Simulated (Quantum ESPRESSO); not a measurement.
# CaF2 (Fluorite): zone-centre phonons, part 2 of 5

Aim: the zone-centre modes of CaF2 (Fluorite).

Quantum ESPRESSO 7.5; DFT PBE, scalar-relativistic, plane waves, PseudoDojo norm-conserving pseudopotentials.

So far. Step 2 (A first look): A gap of 7.3 eV opens on this mesh, so the crystal is taken as an insulator; the start stands at 1.9 GPa. Step 4 (Self-consistent run for the response): The cell stands at -0.005 GPa, close enough for phonons.

### Step 5. Linear response at Γ

At q = 0 one unit cell holds all displacements; symmetry groups them into irreducible representations that are solved one by one. The response to a field gives ε∞ and the Born charges, which polar modes need.

ph.in reads:

```
phonons
 &inputph
    prefix='x',
    outdir='./tmp',
    fildyn='g.dyn',
    tr2_ph=1.0d-18,
    epsil=.true.,
 /
0.000000000000 0.000000000000 0.000000000000
```

Launch:

```console
> OMP_NUM_THREADS=1 mpirun -n 4 ph.x -nk 4 -in ph.in > ph.out
```

Log:

```text
[banners, grids, parts of the stress and lines that vanish by symmetry left out]
[banner, memory and clock lines left out]
Program PHONON v.7.5

     ./tmp/x.save/

     IMPORTANT: XC functional enforced from input :
     Exchange-correlation= PBE
                           (   1   4   3   4   0   0   0)
     Any further DFT definition will be discarded
     Please, verify this is what you really want

     G-vector sticks info

     Reading collected, re-writing distributed wavefunctions in ./tmp/

     Number and degeneracy of irreps per q-point
       N         xq(1)         xq(2)         xq(3)   N irreps
       1   0.000000000   0.000000000   0.000000000       3
        3   3   3

     Calculation of q =    0.0000000   0.0000000   0.0000000

     phonons

     bravais-lattice index     =            2
     lattice parameter (alat)  =      10.4009  a.u.
     unit-cell volume          =     281.2895 (a.u.)^3
     number of atoms/cell      =            3
     number of atomic types    =            2
     kinetic-energy cut-off    =      92.0000  Ry
     charge density cut-off    =     368.0000  Ry
     convergence threshold     =      1.0E-18
     beta                      =       0.7000
     number of iterations used =            4
     Exchange-correlation= PBE
                           (   1   4   3   4   0   0   0)

     celldm(1)=   10.40091  celldm(2)=    0.00000  celldm(3)=    0.00000
     celldm(4)=    0.00000  celldm(5)=    0.00000  celldm(6)=    0.00000

     crystal axes: (cart. coord. in units of alat)
               a(1) = ( -0.5000  0.0000  0.5000 )
               a(2) = (  0.0000  0.5000  0.5000 )
               a(3) = ( -0.5000  0.5000  0.0000 )

     reciprocal axes: (cart. coord. in units 2 pi/alat)
               b(1) = ( -1.0000 -1.0000  1.0000 )
               b(2) = (  1.0000  1.0000  1.0000 )
               b(3) = ( -1.0000  1.0000 -1.0000 )

     Atoms inside the unit cell:

     Cartesian axes

     site n.  atom      mass           positions (alat units)
        1  Ca     40.0780   tau(    1) = (    0.00000    0.00000    0.00000  )
        2  F      18.9984   tau(    2) = (   -0.75000    0.75000    0.75000  )
        3  F      18.9984   tau(    3) = (   -0.25000    0.25000    0.25000  )

     Computing dynamical matrix for
                    q = (   0.0000000   0.0000000   0.0000000 )

     49 Sym.Ops. (with q -> -q+G )

     G cutoff = 1008.3943  (  33487 G-vectors)     FFT grid: ( 45, 45, 45)
     number of k points=    29
                       cart. coord. in units 2pi/alat
        k(    1) = (   0.0000000   0.0000000   0.0000000), wk =   0.0039062
        k(    2) = (  -0.1250000   0.1250000  -0.1250000), wk =   0.0312500
        k(    3) = (  -0.2500000   0.2500000  -0.2500000), wk =   0.0312500
        [... further k-points left out ...]

     PseudoPot. # 1 for Ca read from file:
     ./pseudo/Ca.upf
     Pseudo is Norm-conserving + core correction, Zval = 10.0
     Using radial grid of 1766 points,  6 beta functions with:
                l(1) =   0
                l(2) =   0
                l(3) =   1
                l(4) =   1
                l(5) =   2
                l(6) =   2

     PseudoPot. # 2 for F  read from file:
     ./pseudo/F.upf
     Pseudo is Norm-conserving + core correction, Zval =  7.0
     Using radial grid of  832 points,  5 beta functions with:
                l(1) =   0
                l(2) =   0
                l(3) =   1
                l(4) =   1
                l(5) =   2

     Mode symmetry, O_h (m-3m)  point group:

     Electric field:
     Dielectric constant
     Born effective charges as d Force / d E

     Atomic displacements:
     There are    3 irreducible representations

     Representation     1      3 modes -  To be done

     Representation     2      3 modes -  To be done

     Representation     3      3 modes -  To be done

     Alpha used in Ewald sum =   2.8000

     Electric Fields Calculation

      iter #   1   av.it.:   6.2
      thresh= 1.000E-02 alpha_mix =  0.700 |ddv_scf|^2 =  1.193E-08

      iter #   2   av.it.:  13.1
      thresh= 1.092E-05 alpha_mix =  0.700 |ddv_scf|^2 =  1.595E-09

      iter #   3   av.it.:  12.7
      thresh= 3.994E-06 alpha_mix =  0.700 |ddv_scf|^2 =  1.342E-10

      iter #   4   av.it.:  12.4
      thresh= 1.159E-06 alpha_mix =  0.700 |ddv_scf|^2 =  1.796E-12

      iter #   5   av.it.:  11.9
      thresh= 1.340E-07 alpha_mix =  0.700 |ddv_scf|^2 =  2.467E-14

      iter #   6   av.it.:  13.1
      thresh= 1.571E-08 alpha_mix =  0.700 |ddv_scf|^2 =  2.512E-16

      iter #   7   av.it.:  12.4
      thresh= 1.585E-09 alpha_mix =  0.700 |ddv_scf|^2 =  2.312E-17

      iter #   8   av.it.:  12.4
      thresh= 4.808E-10 alpha_mix =  0.700 |ddv_scf|^2 =  7.856E-20

     End of electric fields calculation

          Dielectric constant in cartesian axis

          (       2.257552591       0.000000000       0.000000000 )
          (       0.000000000       2.257552591      -0.000000000 )
          (       0.000000000       0.000000000       2.257552591 )

          Effective charges (d Force / dE) in cartesian axis without acoustic sum rule applied (asr)

           atom    1  Ca    Mean Z*:        2.36520
      Ex  (        2.36520       -0.00000        0.00000 )
      Ey  (        0.00000        2.36520       -0.00000 )
      Ez  (        0.00000       -0.00000        2.36520 )
           atom    2  F     Mean Z*:       -1.18248
      Ex  (       -1.18248       -0.00000       -0.00000 )
      Ey  (       -0.00000       -1.18248        0.00000 )
      Ez  (       -0.00000        0.00000       -1.18248 )
           atom    3  F     Mean Z*:       -1.18248
      Ex  (       -1.18248       -0.00000       -0.00000 )
      Ey  (        0.00000       -1.18248        0.00000 )
      Ez  (       -0.00000        0.00000       -1.18248 )

          Effective charges Sum: Mean:        0.00025
              0.00025       -0.00000       -0.00000
             -0.00000        0.00025        0.00000
              0.00000        0.00000        0.00025

          Effective charges (d Force / dE) in cartesian axis with asr applied:
           atom    1  Ca    Mean Z*:        2.36512
      E*x (        2.36512        0.00000        0.00000 )
      E*y (        0.00000        2.36512       -0.00000 )
      E*z (        0.00000       -0.00000        2.36512 )
           atom    2  F     Mean Z*:       -1.18256
      E*x (       -1.18256        0.00000       -0.00000 )
      E*y (       -0.00000       -1.18256        0.00000 )
      E*z (       -0.00000        0.00000       -1.18256 )
           atom    3  F     Mean Z*:       -1.18256
      E*x (       -1.18256        0.00000       -0.00000 )
      E*y (        0.00000       -1.18256        0.00000 )
      E*z (       -0.00000        0.00000       -1.18256 )

     Representation #   1 modes #   1   2   3

     Self-consistent Calculation

      iter #   1   av.it.:   7.8
      thresh= 1.000E-02 alpha_mix =  0.700 |ddv_scf|^2 =  8.065E-07

      iter #   2   av.it.:  13.0
      thresh= 8.980E-05 alpha_mix =  0.700 |ddv_scf|^2 =  3.874E-09

      iter #   3   av.it.:  13.2
      thresh= 6.224E-06 alpha_mix =  0.700 |ddv_scf|^2 =  3.147E-11

      iter #   4   av.it.:  13.2
      thresh= 5.610E-07 alpha_mix =  0.700 |ddv_scf|^2 =  5.333E-13

      iter #   5   av.it.:  12.9
      thresh= 7.303E-08 alpha_mix =  0.700 |ddv_scf|^2 =  1.769E-15

      iter #   6   av.it.:  12.0
      thresh= 4.206E-09 alpha_mix =  0.700 |ddv_scf|^2 =  5.050E-17

[...]
End of self-consistent calculation

     Convergence has been achieved

     Representation #   2 modes #   4   5   6

     Self-consistent Calculation

[...]
End of self-consistent calculation

     Convergence has been achieved

     Representation #   3 modes #   7   8   9

     Self-consistent Calculation

[...]
iter #   2   av.it.:  12.9
      thresh= 8.876E-05 alpha_mix =  0.700 |ddv_scf|^2 =  9.668E-08

      iter #   3   av.it.:  12.7
      thresh= 3.109E-05 alpha_mix =  0.700 |ddv_scf|^2 =  8.966E-10

      iter #   4   av.it.:  12.7
      thresh= 2.994E-06 alpha_mix =  0.700 |ddv_scf|^2 =  3.945E-12

      iter #   5   av.it.:  12.7
      thresh= 1.986E-07 alpha_mix =  0.700 |ddv_scf|^2 =  1.500E-14

      iter #   6   av.it.:  12.7
      thresh= 1.225E-08 alpha_mix =  0.700 |ddv_scf|^2 =  5.698E-16

      iter #   7   av.it.:  12.9
      thresh= 2.387E-09 alpha_mix =  0.700 |ddv_scf|^2 =  3.467E-18

      iter #   8   av.it.:  13.3
      thresh= 1.862E-10 alpha_mix =  0.700 |ddv_scf|^2 =  1.810E-19

     End of self-consistent calculation

     Convergence has been achieved

     Number of q in the star =    1
     List of q in the star:
          1   0.000000000   0.000000000   0.000000000

          Dielectric constant in cartesian axis

          (       2.257552591       0.000000000       0.000000000 )
          (       0.000000000       2.257552591      -0.000000000 )
          (       0.000000000       0.000000000       2.257552591 )

          Effective charges (d Force / dE) in cartesian axis without acoustic sum rule applied (asr)

           atom    1  Ca    Mean Z*:        2.36520
      Ex  (        2.36520       -0.00000        0.00000 )
      Ey  (        0.00000        2.36520       -0.00000 )
      Ez  (        0.00000       -0.00000        2.36520 )
           atom    2  F     Mean Z*:       -1.18248
      Ex  (       -1.18248       -0.00000       -0.00000 )
      Ey  (       -0.00000       -1.18248        0.00000 )
      Ez  (       -0.00000        0.00000       -1.18248 )
           atom    3  F     Mean Z*:       -1.18248
      Ex  (       -1.18248       -0.00000       -0.00000 )
      Ey  (        0.00000       -1.18248        0.00000 )
      Ez  (       -0.00000        0.00000       -1.18248 )

          Effective charges Sum: Mean:        0.00025
              0.00025       -0.00000       -0.00000
             -0.00000        0.00025        0.00000
              0.00000        0.00000        0.00025

          Effective charges (d Force / dE) in cartesian axis with asr applied:
           atom    1  Ca    Mean Z*:        2.36512
      E*x (        2.36512        0.00000        0.00000 )
      E*y (        0.00000        2.36512       -0.00000 )
      E*z (        0.00000       -0.00000        2.36512 )
           atom    2  F     Mean Z*:       -1.18256
      E*x (       -1.18256        0.00000       -0.00000 )
      E*y (       -0.00000       -1.18256        0.00000 )
      E*z (       -0.00000        0.00000       -1.18256 )
           atom    3  F     Mean Z*:       -1.18256
      E*x (       -1.18256        0.00000       -0.00000 )
      E*y (        0.00000       -1.18256        0.00000 )
      E*z (       -0.00000        0.00000       -1.18256 )

     Diagonalizing the dynamical matrix

     q = (    0.000000000   0.000000000   0.000000000 )

 **************************************************************************
     freq (    1) =       0.160625 [THz] =       5.357862 [cm-1]
     freq (    2) =       0.160625 [THz] =       5.357862 [cm-1]
     freq (    3) =       0.160625 [THz] =       5.357862 [cm-1]
     freq (    4) =       6.875350 [THz] =     229.336993 [cm-1]
     freq (    5) =       6.875350 [THz] =     229.336993 [cm-1]
     freq (    6) =       6.875350 [THz] =     229.336993 [cm-1]
     freq (    7) =       9.189075 [THz] =     306.514558 [cm-1]
     freq (    8) =       9.189075 [THz] =     306.514558 [cm-1]
     freq (    9) =       9.189075 [THz] =     306.514558 [cm-1]
 **************************************************************************

     Mode symmetry, O_h (m-3m)  point group:

     freq (   1-   3) =          5.4  [cm-1]   --> T_1u G_15  G_4- I
     freq (   4-   6) =        229.3  [cm-1]   --> T_1u G_15  G_4- I
     freq (   7-   9) =        306.5  [cm-1]   --> T_2g G_25' G_5+ R
```

Wall time 2.6 min (4 MPI ranks of Intel Xeon 6975P-C (Granite Rapids), shared host); 10 min of CPU time.

This step gave:

- miss of the charge sum rule: 2.40e-4 e
- largest acoustic frequency at the zone centre before the sum rule: 5.36 cm⁻¹
- highest optical zone-centre mode (no LO-TO term): 306.5 cm⁻¹
- lowest optical zone-centre mode: 229.3 cm⁻¹
- mean high-frequency dielectric constant: 2.258
- largest Born charge in size (third of the trace): 2.365 e

Born charge (rows field, columns displacement), before the sum rule (e), principal values of the symmetric part by kind of site:

| atom | atoms with these values | low | middle | high | mean |
| --- | --- | --- | --- | --- | --- |
| Ca1 | 1 | 2.37 | 2.37 | 2.37 | 2.37 |
| F2 | 2 | -1.18 | -1.18 | -1.18 | -1.18 |

In full for Ca1:

```
2.37 0.00 0.00
0.00 2.37 0.00
0.00 0.00 2.37
```

High-frequency dielectric tensor:

```
2.26 0.00 0.00
0.00 2.26 0.00
0.00 0.00 2.26
```

The acoustic modes at Γ come out as far as 5.4 cm⁻¹ from zero, where they should vanish, a small numerical error; the Born charges miss their sum rule by 2.4e-4 e, which is good.

### Step 6. Modes with the sum rule

A rigid shift of the crystal must cost nothing, but grids and finite bases break this; the acoustic sum rule is imposed before the matrix is diagonalised again. With Born charges the intensities follow, and the static dielectric tensor.

dynmat.in reads:

```
 &input
    fildyn='g.dyn',
    asr='simple',
    fileig='dynmat.eig',
    lperm=.true.,
 /
```

Launch:

```console
> dynmat.x -in dynmat.in > dynmat.out
```

Log:

```text
[banner, memory and clock lines left out]
Program DYNMAT v.7.5

     Reading Dynamical Matrix from file g.dyn
     ...Force constants read
     ...epsilon and Z* read
     A direction for q was not specified:TO-LO splitting will be absent

     Polarizability (A^3 units)
     multiply by 0.704630 for Clausius-Mossotti correction
         4.171317    0.000000    0.000000
         0.000000    4.171317    0.000000
         0.000000   -0.000000    4.171317

     IR activities are in (D/A)^2/amu units

# mode   [cm-1]    [THz]      IR
    1     -0.00   -0.0000    0.0000
    2      0.00    0.0000    0.0000
    3      0.00    0.0000    0.0000
    4    229.27    6.8735    6.6166
    5    229.27    6.8735    6.6166
    6    229.27    6.8735    6.6166
    7    306.46    9.1875    0.0000
    8    306.46    9.1875    0.0000
    9    306.46    9.1875    0.0000

Electronic dielectric permittivity tensor (relative, adimensional)
         2.257553    0.000000    0.000000
         0.000000    2.257553    0.000000
         0.000000   -0.000000    2.257553

 ... with zone-center polar mode contributions
         8.698048    0.000000   -0.000000
         0.000000    8.698048   -0.000000
        -0.000000   -0.000000    8.698048

[end of the log left out, with the tail of the file of modes that dynmat.x writes under the same name]
```

Elapsed: 0.58 s, on 1 thread.

Read from the output:

| Item | Value |
| --- | --- |
| mean static dielectric constant | 8.698 |

Unit eigenvectors of the mass-weighted matrix after the sum rule; no LO-TO term. The modes at Γ (shares of kinetic energy by element, %):

| mode | frequency (cm⁻¹) | symmetry | Ca % | F % |
| --- | --- | --- | --- | --- |
| 1 | 0.0 | acoustic | 51 | 49 |
| 2 | 0.0 | acoustic | 51 | 49 |
| 3 | 0.0 | acoustic | 51 | 49 |
| 4 | 229.3 | T1u | 49 | 51 |
| 5 | 229.3 | T1u | 49 | 51 |
| 6 | 229.3 | T1u | 49 | 51 |
| 7 | 306.5 | T2g | 0 | 100 |
| 8 | 306.5 | T2g | 0 | 100 |
| 9 | 306.5 | T2g | 0 | 100 |

Displacements in mode 5 (229.3 cm⁻¹), the largest set to 1:
```
Ca1 -0.04  0.26  0.95
F2   0.04 -0.28 -1.00
F3   0.04 -0.28 -1.00
```

Displacements in mode 8 (306.5 cm⁻¹), the largest set to 1:
```
Ca1  0.00  0.00  0.00
F2   0.00  0.00  1.00
F3   0.00  0.00 -1.00
```

Degenerate modes summed, no LO-TO term. Infrared lines, with heights relative to the strongest:

| position (cm⁻¹) | lines merged | label | IR intensity, relative |
| --- | --- | --- | --- |
| 229 | 3 | T1u | 100 |
| 306 | 3 | T2g | 0.0 |

Static dielectric tensor (ions relaxed, fixed cell):

```
8.70 0.00 0.00
0.00 8.70 0.00
0.00 0.00 8.70
```

The rule moves no optical mode by more than 0.1 cm⁻¹.

[end of part 2 of 5]

[Host names and launcher messages were left out of these logs when they were recorded.]

[Logs are printed without paths, hosts, clocks, repeated set-up lines and the standing remarks that a program may print on its own settings, such as how far it seeks lower states.]

[Hosts, paths, dates, database ids (printed as entryN), source tags and the programs' standing remarks are cut or masked in the printed files.]
